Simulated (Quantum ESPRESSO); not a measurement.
# Osmium (P6_3/mmc): functionals and potentials for phonons, part 3 of 3

Aim: how far do the phonons of Osmium (P6_3/mmc) hang on the functional and the potentials?

Quantum ESPRESSO 7.5; DFT LDA, scalar-relativistic, plane waves, PseudoDojo norm-conserving pseudopotentials.

So far, frequency from linear response (cm⁻¹): step 11 (check by a frozen phonon, PBE, PseudoDojo NC) 217.

### 12. A frozen mode, PBE, PseudoDojo NC

Level of this step: DFT PBE, scalar-relativistic, plane waves, PseudoDojo norm-conserving pseudopotentials (Quantum ESPRESSO).

The atoms are moved along one mode, by 0.015 Å at most in any Cartesian component, and the restoring forces give its frequency without the response code: a check of the response kernel of this functional.

File frozen.in:

```
 &control
    calculation='scf',
    prefix='x',
    outdir='./tmp',
    pseudo_dir='./pseudo',
    tprnfor=.true.,
 /
 &system
    ibrav=0,
    nat=2,
    ntyp=1,
    ecutwfc=74.0,
    occupations='smearing',
    smearing='mv',
    degauss=0.02,
 /
 &electrons
    conv_thr=1.0d-11,
    mixing_beta=0.7,
    electron_maxstep=100,
 /
ATOMIC_SPECIES
 Os    190.2300  Os.upf
CELL_PARAMETERS angstrom
     2.751999816    0.000000000    0.000000000
    -1.375999908    2.383301752    0.000000000
     0.000000000    0.000000000    4.346402137
ATOMIC_POSITIONS crystal
 Os     0.336480228   0.672960456   0.250000000
 Os     0.663519772   0.327039544   0.750000000
K_POINTS automatic
 15 15 8 0 0 0
```

Launch:

```
$ OMP_NUM_THREADS=1 mpirun -n 4 pw.x -nk 4 -in frozen.in > frozen.out
```

The log of the run:

```text
[banners, grids, parts of the stress and lines that vanish by symmetry left out]
[banner, memory and clock lines left out]
Program PWSCF v.7.5

[...]
kinetic-energy cutoff     =      74.0000  Ry
     charge density cutoff     =     296.0000  Ry
     scf convergence threshold =      1.0E-11
[...]
Exchange-correlation= PBE
                           (   1   4   3   4   0   0   0)
[...]
8 Sym. Ops., with inversion, found ( 4 have fractional translation)
[...]
number of k points=   320  Marzari-Vanderbilt smearing, width (Ry)=  0.0200
[...]
End of self-consistent calculation
[...]
the Fermi energy is    25.6655 ev
!    total energy              =    -404.76238943 Ry
[...]
convergence has been achieved in   8 iterations
[...]
atom    1 type  1   force =     0.00000000   -0.01065393    0.00000000
     atom    2 type  1   force =     0.00000000    0.01065393    0.00000000
     Total force =     0.015067     Total SCF correction =     0.000000

     XML data file, charge density, pseudopotentials, collected wavefunctions
```

The job ended after 44 s (4 MPI ranks of Intel Xeon at 2.70GHz, shared host; 2.9 min of CPU time).

This step gave:

```
frequency from the forces      : 161.6 cm⁻¹
frequency from linear response : 162.6 cm⁻¹
```

The forces give 161.6 cm⁻¹ against 162.6 cm⁻¹ from linear response after the sum rule.

### 13. Relaxing the cell and atoms, PBEsol, PseudoDojo NC

The potential files change with the level, under the same file names as before.

This step: DFT PBEsol, scalar-relativistic, plane waves, PseudoDojo norm-conserving pseudopotentials (Quantum ESPRESSO 7.5).

File relax.in:

```
 &control
    calculation='vc-relax',
    prefix='x',
    outdir='./tmp',
    pseudo_dir='./pseudo',
    tprnfor=.true.,
    tstress=.true.,
    forc_conv_thr=2.0d-05,
    etot_conv_thr=1.0d-07,
    nstep=40,
 /
 &system
    ibrav=0,
    nat=2,
    ntyp=1,
    ecutwfc=89,
    occupations='smearing',
    smearing='mv',
    degauss=0.02,
 /
 &electrons
    conv_thr=1.0d-11,
    mixing_beta=0.7,
    electron_maxstep=100,
 /
 &ions
 /
 &cell
    press_conv_thr=0.2,
 /
ATOMIC_SPECIES
 Os    190.2300  Os.upf
CELL_PARAMETERS angstrom
     2.713236644    0.000000000    0.000000000
    -1.356618322    2.349731861    0.000000000
     0.000000000    0.000000000    4.287612766
ATOMIC_POSITIONS crystal
 Os     0.333333333   0.666666667   0.250000000
 Os     0.666666667   0.333333333   0.750000000
K_POINTS automatic
 15 15 8 0 0 0
```

Launch:

```
$ OMP_NUM_THREADS=1 mpirun -n 4 pw.x -nk 4 -in relax.in > relax.out
```

The log of the run:

```text
[banners, grids, parts of the stress and lines that vanish by symmetry left out]
[banner, memory and clock lines left out]
Program PWSCF v.7.5

[...]
kinetic-energy cutoff     =      89.0000  Ry
     charge density cutoff     =     356.0000  Ry
     scf convergence threshold =      1.0E-11
[...]
energy convergence thresh.=      1.0E-07
     force convergence thresh. =      2.0E-05
     press convergence thresh. =      2.0E-01
     Exchange-correlation= PBESOL
                           (   1   4  10   8   0   0   0)
[...]
24 Sym. Ops., with inversion, found (12 have fractional translation)
[...]
number of k points=   135  Marzari-Vanderbilt smearing, width (Ry)=  0.0200
[...]
End of self-consistent calculation
[...]
the Fermi energy is    26.8079 ev
!    total energy              =    -404.65838827 Ry
[...]
charge density cutoff     =     356.0000  Ry
     scf convergence threshold =      1.0E-13
[...]
press convergence thresh. =      2.0E-01
     Exchange-correlation= PBESOL
                           (   1   4  10   8   0   0   0)
[...]
24 Sym. Ops., with inversion, found (12 have fractional translation)
[...]
number of k points=   135  Marzari-Vanderbilt smearing, width (Ry)=  0.0200
[...]
End of self-consistent calculation
[...]
the Fermi energy is    26.3309 ev
!    total energy              =    -404.65902248 Ry
[...]
convergence has been achieved in   9 iterations
[...]
atom    1 type  1   force =    -0.00000000    0.00000000    0.00000000
     atom    2 type  1   force =     0.00000000   -0.00000000   -0.00000000
     Total force =     0.000000     Total SCF correction =     0.000000
[...]
total   stress  (Ry/bohr**3)                   (kbar)     P=        0.04
[...]
XML data file, charge density, pseudopotentials, collected wavefunctions
```

Run time: 1.8 min. Hardware: 4 MPI ranks; 7 min of CPU time.

The steps of the relaxation:

| step | energy less that of the first step (eV) | largest force (eV/Å) | pressure (GPa) | volume (Å³) |
| --- | --- | --- | --- | --- |
| 1 | 0.0000 | 0.0000 | 6.75 | 27.34 |
| 2 | 0.0051 | 0.0000 | -7.98 | 28.29 |
| 3 | -0.0086 | 0.0000 | -0.09 | 27.75 |
| 4 | -0.0086 | 0.0000 | 0.00 | 27.75 |
| 5 | -0.0086 | 0.0000 | 0.00 | 27.75 |
| 6 | -0.0086 | 0.0000 | 0.00 | 27.75 |

| conventional cell, symmetrised | before | after | change |
| --- | --- | --- | --- |
| a (Å) | 2.713 | 2.727 | +0.5 % |
| b (Å) | 2.713 | 2.727 | +0.5 % |
| c (Å) | 4.288 | 4.309 | +0.5 % |
| volume (Å³/atom) | 13.67 | 13.87 | +1.5 % |

The relaxed structure:

```cif
data_structure
_symmetry_space_group_name_H-M 'P 1'
_symmetry_Int_Tables_number 1
_cell_length_a 2.7268
_cell_length_b 2.7268
_cell_length_c 4.3092
_cell_angle_alpha 90.000
_cell_angle_beta 90.000
_cell_angle_gamma 120.000
_cell_volume 27.75
loop_
_atom_site_label
_atom_site_type_symbol
_atom_site_fract_x
_atom_site_fract_y
_atom_site_fract_z
_atom_site_occupancy
Os1 Os 0.33333 0.66667 0.25000 1
Os2 Os 0.66667 0.33333 0.75000 1
```

Read from the output:

* volume per atom: 13.87 Å³
* pressure: 0.004 GPa

The volume changes by +1.5 % from the cell with which this run began.

### 14. Ground state, PBEsol, PseudoDojo NC

File scf.in:

```
 &control
    calculation='scf',
    prefix='x',
    outdir='./tmp',
    pseudo_dir='./pseudo',
    tprnfor=.true.,
    tstress=.true.,
 /
 &system
    ibrav=0,
    nat=2,
    ntyp=1,
    ecutwfc=74.0,
    occupations='smearing',
    smearing='mv',
    degauss=0.02,
 /
 &electrons
    conv_thr=1.0d-12,
    mixing_beta=0.7,
    electron_maxstep=100,
 /
ATOMIC_SPECIES
 Os    190.2300  Os.upf
CELL_PARAMETERS angstrom
     2.726800703    0.000000000    0.000000000
    -1.363400351    2.361478679    0.000000000
     0.000000000    0.000000000    4.309167736
ATOMIC_POSITIONS crystal
 Os     0.333333333   0.666666667   0.250000000
 Os     0.666666667   0.333333333   0.750000000
K_POINTS automatic
 15 15 8 0 0 0
```

Launch:

```
$ OMP_NUM_THREADS=1 mpirun -n 4 pw.x -nk 4 -in scf.in > scf.out
```

The log of the run:

```text
[banners, grids, parts of the stress and lines that vanish by symmetry left out]
[banner, memory and clock lines left out]
Program PWSCF v.7.5

[...]
kinetic-energy cutoff     =      74.0000  Ry
     charge density cutoff     =     296.0000  Ry
     scf convergence threshold =      1.0E-12
[...]
Exchange-correlation= PBESOL
                           (   1   4  10   8   0   0   0)
[...]
24 Sym. Ops., with inversion, found (12 have fractional translation)
[...]
number of k points=   135  Marzari-Vanderbilt smearing, width (Ry)=  0.0200
[...]
End of self-consistent calculation
[...]
the Fermi energy is    26.3309 ev
!    total energy              =    -404.65895668 Ry
[...]
convergence has been achieved in   9 iterations
[...]
atom    1 type  1   force =     0.00000000   -0.00000000    0.00000000
     atom    2 type  1   force =     0.00000000    0.00000000    0.00000000
     Total force =     0.000000     Total SCF correction =     0.000000
[...]
total   stress  (Ry/bohr**3)                   (kbar)     P=        0.09
[...]
XML data file, charge density, pseudopotentials, collected wavefunctions
```

Run time: 24 s. Hardware: 4 MPI ranks.

Numbers from this step:

* pressure: 0.009 GPa

### 15. Zone-centre response, PBEsol, PseudoDojo NC

It starts from a fresh copy of the ground state of step 14.

File ph.in:

```
phonons
 &inputph
    prefix='x',
    outdir='./tmp',
    fildyn='g.dyn',
    tr2_ph=1.0d-18,
    alpha_mix(1)=0.4,
    nmix_ph=8,
 /
0.000000000000 0.000000000000 0.000000000000
```

Launch:

```
$ OMP_NUM_THREADS=1 mpirun -n 4 ph.x -nk 4 -in ph.in > ph.out
```

The log of the run:

```text
[banners, grids, parts of the stress and lines that vanish by symmetry left out]
[banner, memory and clock lines left out]
Program PHONON v.7.5

[...]
Exchange-correlation= PBESOL
                           (   1   4  10   8   0   0   0)
[...]
kinetic-energy cut-off    =      74.0000  Ry
     charge density cut-off    =     296.0000  Ry
     convergence threshold     =      1.0E-18
[...]
Exchange-correlation= PBESOL
                           (   1   4  10   8   0   0   0)
[...]
q = (   0.0000000   0.0000000   0.0000000 )
     25 Sym.Ops. (with q -> -q+G )
     G cutoff =  199.0841  (  16107 G-vectors)     FFT grid: ( 30, 30, 48)
     number of k points=   135  Marzari-Vanderbilt smearing, width (Ry)=  0.0200
[...]
Mode symmetry, D_6h(6/mmm) point group:
[...]
Representation #   1 mode #   1
[...]
End of self-consistent calculation
     Convergence has been achieved
     Representation #   2 modes #   2   3
[...]
End of self-consistent calculation
     Convergence has been achieved
     Representation #   3 mode #   4
[...]
End of self-consistent calculation
     Convergence has been achieved
     Representation #   4 modes #   5   6
[...]
End of self-consistent calculation
     Convergence has been achieved
[...]
q = (    0.000000000   0.000000000   0.000000000 )
[...]
freq (    1) =      -0.140697 [THz] =      -4.693137 [cm-1]
     freq (    2) =      -0.138648 [THz] =      -4.624800 [cm-1]
     freq (    3) =      -0.138648 [THz] =      -4.624800 [cm-1]
     freq (    4) =       5.050008 [THz] =     168.450150 [cm-1]
     freq (    5) =       5.050008 [THz] =     168.450150 [cm-1]
     freq (    6) =       6.782942 [THz] =     226.254588 [cm-1]
[...]
Mode symmetry, D_6h(6/mmm) point group:
     freq (   1-   1) =         -4.7  [cm-1]   --> A_2u            I
     freq (   2-   3) =         -4.6  [cm-1]   --> E_1u            I
     freq (   4-   5) =        168.5  [cm-1]   --> E_2g            R
     freq (   6-   6) =        226.3  [cm-1]   --> B_1g
```

Wall time 5.7 min (4 MPI ranks); 23 min of CPU time.

Numbers from this step:

```yaml
largest_acoustic_frequency_at_the_zone_centre_before_the_sum_rule: -4.69 cm⁻¹
highest_optical_zone_centre_mode_no_lo_to_term: 226.2 cm⁻¹
lowest_optical_zone_centre_mode: 168.4 cm⁻¹
```

The acoustic modes at Γ come out as far as 4.7 cm⁻¹ from zero, where they should vanish, a small numerical error.

### 16. Zone-centre analysis, PBEsol, PseudoDojo NC

File dynmat.in:

```
 &input
    fildyn='g.dyn',
    asr='crystal',
    fileig='dynmat.eig',
 /
```

Launch:

```
$ dynmat.x -in dynmat.in > dynmat.out
```

The log of the run:

```text
[banner, memory and clock lines left out]
Program DYNMAT v.7.5

     Reading Dynamical Matrix from file g.dyn
     ...Force constants read
     ...epsilon and Z* not read (not found on file)
     Acoustic Sum Rule: || Z*(ASR) - Z*(orig)|| =    0.000000E+00
     Acoustic Sum Rule: ||dyn(ASR) - dyn(orig)||=    5.387314E-04
     A direction for q was not specified:TO-LO splitting will be absent

     Polarizability (A^3 units)
     multiply by 1.000000 for Clausius-Mossotti correction
         0.000000    0.000000    0.000000
         0.000000    0.000000    0.000000
         0.000000    0.000000    0.000000

     IR activities are in (D/A)^2/amu units

# mode   [cm-1]    [THz]      IR
    1     -0.00   -0.0000    0.0000
    2      0.00    0.0000    0.0000
    3      0.00    0.0000    0.0000
    4    168.45    5.0500    0.0000
    5    168.45    5.0500    0.0000
    6    226.25    6.7829    0.0000
```

Run time: 0.74 s. Hardware: 1 thread.

Unit eigenvectors of the mass-weighted matrix after the sum rule; no LO-TO term. Modes at Γ:

| mode | frequency (cm⁻¹) | symmetry |
| --- | --- | --- |
| 1 | 0.0 | acoustic |
| 2 | 0.0 | acoustic |
| 3 | 0.0 | acoustic |
| 4 | 168.4 | E2g |
| 5 | 168.4 | E2g |
| 6 | 226.2 | B1g |

With PBEsol and PseudoDojo NC the highest optical mode lies at 226 cm⁻¹, -1.6 % from the first level, in a cell 1.5 % larger.

### 17. Check by a frozen phonon, PBEsol, PseudoDojo NC

The atoms are moved along one mode, by 0.015 Å at most in any Cartesian component, and the restoring forces give its frequency without the response code: a check of the response kernel of this functional.

File frozen.in:

```
 &control
    calculation='scf',
    prefix='x',
    outdir='./tmp',
    pseudo_dir='./pseudo',
    tprnfor=.true.,
 /
 &system
    ibrav=0,
    nat=2,
    ntyp=1,
    ecutwfc=74.0,
    occupations='smearing',
    smearing='mv',
    degauss=0.02,
 /
 &electrons
    conv_thr=1.0d-11,
    mixing_beta=0.7,
    electron_maxstep=100,
 /
ATOMIC_SPECIES
 Os    190.2300  Os.upf
CELL_PARAMETERS angstrom
     2.726800703    0.000000000    0.000000000
    -1.363400351    2.361478679    0.000000000
     0.000000000    0.000000000    4.309167736
ATOMIC_POSITIONS crystal
 Os     0.333333333   0.666666667   0.253480951
 Os     0.666666667   0.333333333   0.746519049
K_POINTS automatic
 15 15 8 0 0 0
```

Launch:

```
$ OMP_NUM_THREADS=1 mpirun -n 4 pw.x -nk 4 -in frozen.in > frozen.out
```

The log of the run:

```text
[banners, grids, parts of the stress and lines that vanish by symmetry left out]
[banner, memory and clock lines left out]
Program PWSCF v.7.5

[...]
kinetic-energy cutoff     =      74.0000  Ry
     charge density cutoff     =     296.0000  Ry
     scf convergence threshold =      1.0E-11
[...]
Exchange-correlation= PBESOL
                           (   1   4  10   8   0   0   0)
[...]
12 Sym. Ops., with inversion, found
[...]
number of k points=   192  Marzari-Vanderbilt smearing, width (Ry)=  0.0200
[...]
End of self-consistent calculation
[...]
the Fermi energy is    26.3327 ev
!    total energy              =    -404.65836361 Ry
[...]
convergence has been achieved in  10 iterations
[...]
atom    1 type  1   force =     0.00000000    0.00000000   -0.02094507
     atom    2 type  1   force =     0.00000000    0.00000000    0.02094507
     Total force =     0.029621     Total SCF correction =     0.000004

     XML data file, charge density, pseudopotentials, collected wavefunctions
```

Run time: 30 s. Hardware: 4 MPI ranks.

Read from the output:

| Item | Value |
| --- | --- |
| frequency from the forces | 226.5 cm⁻¹ |
| frequency from linear response | 226.2 cm⁻¹ |

The forces give 226.5 cm⁻¹ against 226.2 cm⁻¹ from linear response after the sum rule.

### 18. A frozen mode, PBEsol, PseudoDojo NC

The atoms are moved along one mode, by 0.015 Å at most in any Cartesian component, and the restoring forces give its frequency without the response code: a check of the response kernel of this functional.

Edit frozen.in of step 17 so:

```diff
@@ -28,4 +28,4 @@
 ATOMIC_POSITIONS crystal
- Os     0.333333333   0.666666667   0.253480951
- Os     0.666666667   0.333333333   0.746519049
+ Os     0.338834285   0.666666667   0.250000000
+ Os     0.661165715   0.333333333   0.750000000
 K_POINTS automatic
```

The log of the run:

```text
[banners, grids, parts of the stress and lines that vanish by symmetry left out]
[banner, memory and clock lines left out]
Program PWSCF v.7.5

[...]
kinetic-energy cutoff     =      74.0000  Ry
     charge density cutoff     =     296.0000  Ry
     scf convergence threshold =      1.0E-11
[...]
Exchange-correlation= PBESOL
                           (   1   4  10   8   0   0   0)
[...]
4 Sym. Ops., with inversion, found ( 2 have fractional translation)
[...]
number of k points=   565  Marzari-Vanderbilt smearing, width (Ry)=  0.0200
[...]
End of self-consistent calculation
[...]
the Fermi energy is    26.3306 ev
!    total energy              =    -404.65862814 Ry
[...]
convergence has been achieved in   8 iterations
[...]
atom    1 type  1   force =    -0.01159136   -0.00015013    0.00000000
     atom    2 type  1   force =     0.01159136    0.00015013    0.00000000
     Total force =     0.016394     Total SCF correction =     0.000001

     XML data file, charge density, pseudopotentials, collected wavefunctions
```

It took 78 s on 4 MPI ranks; 5.2 min of CPU time.

Numbers from this step:

- frequency from the forces: 168.5 cm⁻¹
- frequency from linear response: 168.4 cm⁻¹

The forces give 168.5 cm⁻¹ against 168.4 cm⁻¹ from linear response after the sum rule.

### 19. All levels side by side

Crystal sum rule. Levels:

| functional | potentials | ecutwfc (Ry) | k mesh | volume (Å³/atom) | pressure (GPa) | gap (eV) | optical mode 1 (cm⁻¹) | optical mode 2 (cm⁻¹) | optical mode 3 (cm⁻¹) | mean ε∞ | CPU time (s) |
| --- | --- | --- | --- | --- | --- | --- | --- | --- | --- | --- | --- |
| LDA | PseudoDojo norm-conserving | 74 | 15x15x8 | 13.67 | -0.01 | 0 | 169.9 | 169.9 | 230 | – | 1286 |
| PBE | PseudoDojo norm-conserving | 74 | 15x15x8 | 14.25 | 0.01 | 0 | 162.6 | 162.6 | 217 | – | 1384 |
| PBEsol | PseudoDojo norm-conserving | 74 | 15x15x8 | 13.87 | 0.01 | 0 | 168.4 | 168.4 | 226.2 | – | 1459 |

### 20. What came out

| Item | Value |
| --- | --- |
| space group after relaxation | P6_3/mmc |
| volume per atom | 13.7 Å³ |
| highest optical zone-centre mode (no LO-TO term) | 230.0 cm⁻¹ |
| lowest optical zone-centre mode | 169.9 cm⁻¹ |
| imaginary optical modes at the zone centre, first level (no q mesh in this session) | none |
| highest listed optical mode, LDA with PseudoDojo NC | 230.0 cm⁻¹ |
| highest listed optical mode, PBE with PseudoDojo NC | 217.0 cm⁻¹ |
| highest listed optical mode, PBEsol with PseudoDojo NC | 226.2 cm⁻¹ |

In words: Counted from their means, the levels span 4.2 % in volume and 5.8 % in the highest listed mode. Levels with a larger cell give a softer mode. At the LDA level the optical modes of Osmium (P6_3/mmc) at the zone centre run from 170 to 230 cm⁻¹. These are harmonic frequencies at zero temperature: anharmonic shifts and linewidths and thermal expansion are left out. Spin-orbit coupling is left out, which can matter for the heavy elements here. In a metal the frequencies hang on the k mesh and the smearing, most of all near Kohn anomalies.

[Host names and launcher messages were left out of these logs when they were recorded.]

[Logs are printed without paths, hosts, clocks, repeated set-up lines and the standing remarks that a program may print on its own settings, such as how far it seeks lower states.]

[Hosts, paths, dates, database ids (printed as entryN), source tags and the programs' standing remarks are cut or masked in the printed files.]
